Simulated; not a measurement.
# MoS2 (model structure): what the settings do to the optical spectrum

Aim: to see which settings the spectrum of MoS2 (model structure) depends on, and what each costs. The cell was made here by substitution or stacking, whether or not such a phase is known.

Method: DFT, PBE, plane-wave PAW, default files, scalar-relativistic, independent-particle optical response without local fields.

Report form: the programs' logs are mostly left out.

**1. The structure**

The cell holds 3 atoms: 1 Mo and 2 S. Its edges and angles: a = 3.122 Å, b = 3.122 Å, c = 29.917 Å, α = 90.0°, β = 90.0°, γ = 120.0°. All W replaced by Mo in a single layer of WS2. Vacuum lies along c. The height across the vacuum is the one that the program set for its solve, not the one typed.

**2. Relaxation**

The structure was built or cut out here, so it is relaxed before any spectrum is computed.

This step: DFT, PBE, plane-wave PAW, default files, scalar-relativistic, relaxation.

input.yaml

```yaml
crystal:
  lattice:
    - [3.12189991, 0.0, 0.0]
    - [-1.56094996, 2.70364463, 0.0]
    - [0.0, 0.0, 19.11892362]
  atoms:
    - { symbol: Mo, position: [0.66666667, 0.33333333, 0.5] }
    - { symbol: S, position: [0.0, 0.0, 0.5799877] }
    - { symbol: S, position: [0.0, 0.0, 0.4200123] }
  periodic: [true, true, false]
kpoints:
  mp_grid: { grid: [10, 10, 1] }
scf:
  occupations: { method: fermi_dirac, width: 0.05 }
hamiltonian:
  xc: pbe
  pseudopotentials: { kind: paw }
output:
  forces: true
  stress: true
relax:
  f_tol: 0.02
  max_steps: 50
  cell: {}
```

The run is started by

```console
$ dft run input.yaml --threads 4 --pin off --max-ram 8192MiB --backend cpu --events-out ev --progress --plain --runs-dir out
```

Elapsed: 6.2 s, on 4 threads of AMD EPYC 7R43, shared host; peak memory 0.56 GiB; 22 s of CPU time.

With the open boundary the program solves in a cell lengthened to 29.9 Å along the normal; volumes below are of that cell.

Relaxation path:

```
step  energy less that of the first step (eV)  largest force component (eV/Å)  volume (Å³)
   1                                   0.0000                          1.1116       252.52
   2                                  -0.0946                          0.1170       261.86
   3                                  -0.0952                          0.0474       263.78
   4                                  -0.0956                          0.0020       262.80
  5*                                  -0.0959                          0.0021       262.80
```

Relaxation steps marked * repeat the geometry before them on a plane-wave basis chosen anew for their cell, so energy and pressure can jump there.

The run keeps the 12 symmetry operations that it works with, so distortions that break them were not tested.

```
cell as run  before  after  change
      a (Å)   3.122  3.185  +2.0 %
      b (Å)   3.122  3.185  +2.0 %
```

The atoms that moved most (Å, along periodic axes as changes of fractional coordinates times the final cell, across vacuum about the mean position):

```csv
atom,dx,dy,dz,length
S3,0.000,0.000,-0.033,0.033
S2,0.000,0.000,0.033,0.033
```

The relaxed structure:

```xyz
3
Lattice="3.1848 0.0000 0.0000 -1.5924 2.7581 0.0000 0.0000 0.0000 29.9171" Properties=species:S:1:pos:R:3
Mo    1.5924    0.9194    9.5595
S     0.0000    0.0000   11.1222
S     0.0000    0.0000    7.9967
```

The relaxation ends with a largest force component of 0.0021 eV/Å.

**3. Spectrum**

The spectrum is a sum over vertical transitions between filled and empty bands at the fixed density, so many empty bands are needed.

This step: DFT, PBE, plane-wave PAW, default files, scalar-relativistic, independent-particle optical response without local fields.

input.yaml

```yaml
crystal:
  lattice:
    - [3.1848245379, 2.9e-09, 0.0]
    - [-1.5924122715, 2.758138955, 0.0]
    - [0.0, 0.0, 18.13]
  atoms:
    - { symbol: Mo, position: [0.6666666667, 0.3333333333, 0.5] }
    - { symbol: S, position: [0.0, 0.0, 0.5861963041] }
    - { symbol: S, position: [0.0, 0.0, 0.4138036959] }
kpoints:
  mp_grid: { grid: [10, 10, 1] }
scf:
  occupations: { method: fixed }
hamiltonian:
  xc: pbe
  pseudopotentials: { kind: paw }
output:
  optics:
    e_range: [0, 15]
    de: 0.05
    sigma: 0.1
    nscf_kmesh: { grid: [18, 18, 1] }
    bands: { spectra_wanted_up_to: 15 }
```

Elapsed: 18 s, on 4 threads; peak memory 0.99 GiB.

This step gave:

- static polarisability along x: 7.335 Å
- onset (0.5 % absorbance, or the direct gap if higher): 1.675 eV
- strongest absorbance peak: 2.850 eV
- peak absorbance: 29.41 %
- least direct gap on the mesh: 1.675 eV
- bands summed: 48
- spectra valid up to: 19.41 eV
- program's estimate of the k-sum error in Im epsilon: 0.08 %
- electrons in the f-sum: 19.73

The absorbance of the free sheet, E ∥ x or y has structure finer than the step of the table below, so its rows give means over 0.5 eV, whole bins alone (the curve runs from 0 to 15 eV). Peaks (eV: height): 2.85: 29.4, 4.35: 18.8, 6.25: 16.3, 7.70: 9.85, 10.75: 18.6, 12.15: 14.5.

Table of absorbance of the free sheet, E ∥ x or y by photon energy; means over each step:

```
photon energy (eV)  absorbance of the free sheet, E ∥ x or y (%)
               1.0                                             0
               1.5                                         0.741
               2.0                                          4.58
               2.5                                          13.1
               3.0                                          19.8
               3.5                                          14.9
               4.0                                          15.0
               4.5                                          16.7
               5.0                                          15.5
               5.5                                          12.6
               6.0                                          14.8
               6.5                                          11.2
               7.0                                          8.79
               7.5                                          9.04
               8.0                                          4.73
               8.5                                          4.38
               9.0                                          8.16
               9.5                                          9.25
              10.0                                          11.7
              10.5                                          17.1
              11.0                                          16.1
              11.5                                          12.4
              12.0                                          12.9
              12.5                                          10.9
              13.0                                          10.2
              13.5                                          9.71
              14.0                                          8.97
              14.5                                          7.80
```

**4. Line width, 0.03 eV**

Only the lines' width or shape changes, not the transitions.

input.yaml: that of step 3 with these lines changed.

```diff
@@ -20,3 +20,3 @@
     de: 0.05
-    sigma: 0.1
+    sigma: 0.03
     nscf_kmesh: { grid: [18, 18, 1] }
```

Run time: 20 s. Hardware: 4 threads; peak memory 0.98 GiB.

Numbers from this step:

- static polarisability along x: 7.332 Å
- strongest absorbance peak: 2.874 eV
- peak absorbance: 32.38 %
- bands summed: 47
- spectra valid up to: 19.46 eV
- program's estimate of the k-sum error in Im epsilon: 0.06 %
- electrons in the f-sum: 19.68

The absorbance of the free sheet has structure finer than the step of the table below, so its rows give means over 0.5 eV, whole bins alone (the curve runs from 0 to 15 eV). Peaks (eV: height): base run 2.85: 29.4, 4.35: 18.8, 6.25: 16.3, 7.70: 9.85, 10.75: 18.6, 12.15: 14.5; line width, 0.03 eV 2.60: 25.1, 2.85: 32.0, 3.60: 18.5, 4.30: 19.6, 5.15: 19.1, 6.25: 19.0, 10.75: 19.9.

The runs together. The absorbance of the free sheet by photon energy; means over each step:

| photon energy (eV) | base run (%) | line width, 0.03 eV (%) |
| --- | --- | --- |
| 1.0 | 0 | 0 |
| 1.5 | 0.741 | 0.700 |
| 2.0 | 4.58 | 4.62 |
| 2.5 | 13.1 | 12.6 |
| 3.0 | 19.8 | 19.5 |
| 3.5 | 14.9 | 15.0 |
| 4.0 | 15.0 | 14.8 |
| 4.5 | 16.7 | 16.8 |
| 5.0 | 15.5 | 15.7 |
| 5.5 | 12.6 | 12.3 |
| 6.0 | 14.8 | 14.6 |
| 6.5 | 11.2 | 11.2 |
| 7.0 | 8.79 | 8.66 |
| 7.5 | 9.04 | 9.38 |
| 8.0 | 4.73 | 4.49 |
| 8.5 | 4.38 | 4.27 |
| 9.0 | 8.16 | 8.24 |
| 9.5 | 9.25 | 9.22 |
| 10.0 | 11.7 | 11.6 |
| 10.5 | 17.1 | 17.1 |
| 11.0 | 16.1 | 16.0 |
| 11.5 | 12.4 | 12.4 |
| 12.0 | 12.9 | 13.0 |
| 12.5 | 10.9 | 10.8 |
| 13.0 | 10.2 | 10.2 |
| 13.5 | 9.71 | 9.60 |
| 14.0 | 8.97 | 8.98 |
| 14.5 | 7.80 | 7.87 |

The static polarisability hardly moves (7.335 to 7.332 Å), the least direct gap stays at 1.67 eV, the onset stays at 1.67 eV and the strongest peak goes from 2.85 to 2.87 eV, at about the same cost.

**5. Functional LDA**

Another local or semilocal functional on the same cell shows how much of the result is the choice of functional.

This step: DFT, LDA, plane-wave PAW, default files, scalar-relativistic, independent-particle optical response without local fields.

input.yaml: that of step 4 with these lines changed.

```diff
@@ -14,3 +14,3 @@
 hamiltonian:
-  xc: pbe
+  xc: lda
   pseudopotentials: { kind: paw }
@@ -20,3 +20,3 @@
     de: 0.05
-    sigma: 0.03
+    sigma: 0.1
     nscf_kmesh: { grid: [18, 18, 1] }
```

Run time: 17 s. Hardware: 4 threads; peak memory 0.97 GiB; 65 s of CPU time.

This step gave:

* static polarisability along x: 7.466 Å
* onset (0.5 % absorbance, or the direct gap if higher): 1.673 eV
* strongest absorbance peak: 2.827 eV
* peak absorbance: 28.36 %
* least direct gap on the mesh: 1.673 eV
* bands summed: 48
* spectra valid up to: 19.51 eV
* program's estimate of the k-sum error in Im epsilon: 0.08 %
* electrons in the f-sum: 19.72

The absorbance of the free sheet has structure finer than the step of the table below, so its rows give means over 0.5 eV, whole bins alone (the curve runs from 0 to 15 eV). Peaks (eV: height): base run 2.85: 29.4, 4.35: 18.8, 6.25: 16.3, 7.70: 9.85, 10.75: 18.6, 12.15: 14.5; functional LDA 2.85: 28.2, 3.50: 17.0, 4.30: 19.1, 6.25: 16.6, 7.65: 9.81, 10.75: 19.1.

The runs together. Absorbance of the free sheet against photon energy; means over each step:

```
photon energy (eV)  base run (%)  functional LDA (%)
               1.0             0                   0
               1.5         0.741               0.747
               2.0          4.58                4.56
               2.5          13.1                13.8
               3.0          19.8                19.7
               3.5          14.9                16.0
               4.0          15.0                15.0
               4.5          16.7                16.8
               5.0          15.5                15.6
               5.5          12.6                12.5
               6.0          14.8                15.0
               6.5          11.2                11.3
               7.0          8.79                8.48
               7.5          9.04                9.05
               8.0          4.73                4.49
               8.5          4.38                5.22
               9.0          8.16                9.30
               9.5          9.25                9.31
              10.0          11.7                12.7
              10.5          17.1                17.1
              11.0          16.1                15.1
              11.5          12.4                11.8
              12.0          12.9                12.1
              12.5          10.9                10.7
              13.0          10.2                10.3
              13.5          9.71                9.26
              14.0          8.97                8.52
              14.5          7.80                7.43
```

The static polarisability goes from 7.34 to 7.47 Å, the least direct gap stays at 1.67 eV, the onset stays at 1.67 eV and the strongest peak goes from 2.85 to 2.83 eV, at about the same cost.

**6. The ladder**

Times are for 4 threads of AMD EPYC 7R43, shared host. The runs compared:

| no. | run | static polarisability along x (Å) | strongest absorbance peak (eV) | onset (0.5 % absorbance, or the direct gap if higher) (eV) | time | memory (GiB) |
| --- | --- | --- | --- | --- | --- | --- |
| 1 | spectrum | 7.335 | 2.850 | 1.675 | 18 s | 0.99 |
| 2 | line width, 0.03 eV | 7.332 | 2.874 | 1.675 | 20 s | 0.98 |
| 3 | functional LDA | 7.466 | 2.827 | 1.673 | 17 s | 0.97 |

**7. Results**

```
static polarisability along x                         : 7.34 Å
onset (0.5 % absorbance, or the direct gap if higher) : 1.67 eV
strongest absorbance peak                             : 2.85 eV
peak absorbance                                       : 29.4 %
```

In words: The static polarisability moves most in “functional LDA” (+2 %). It changes by under 1 % in “line width, 0.03 eV”. Lines 0.1 eV wide carry a tail of absorption under the direct gap, past the threshold already at 1.58 eV. Across the runs of step 6 the static polarisability along x runs from 7.332 Å (line width, 0.03 eV) to 7.466 Å (functional LDA). Excitons and phonon-assisted transitions are missing, and so are local fields; PBE gaps are as a rule too small, which pulls the onset down and the polarisability up. In the base run ε includes the program's bounded estimate of what the bands above those summed add. In the base run the cell is 18.1 Å high, and the in-plane polarisability is (ε − 1) times that height over 4π; a run in another cell uses its own height.

[Logs are printed without paths, hosts, clocks, repeated set-up lines and the standing remarks that a program may print on its own settings, such as how far it seeks lower states.]

[Hosts, paths, dates, database ids (printed as entryN), source tags and the programs' standing remarks are cut or masked in the printed files.]
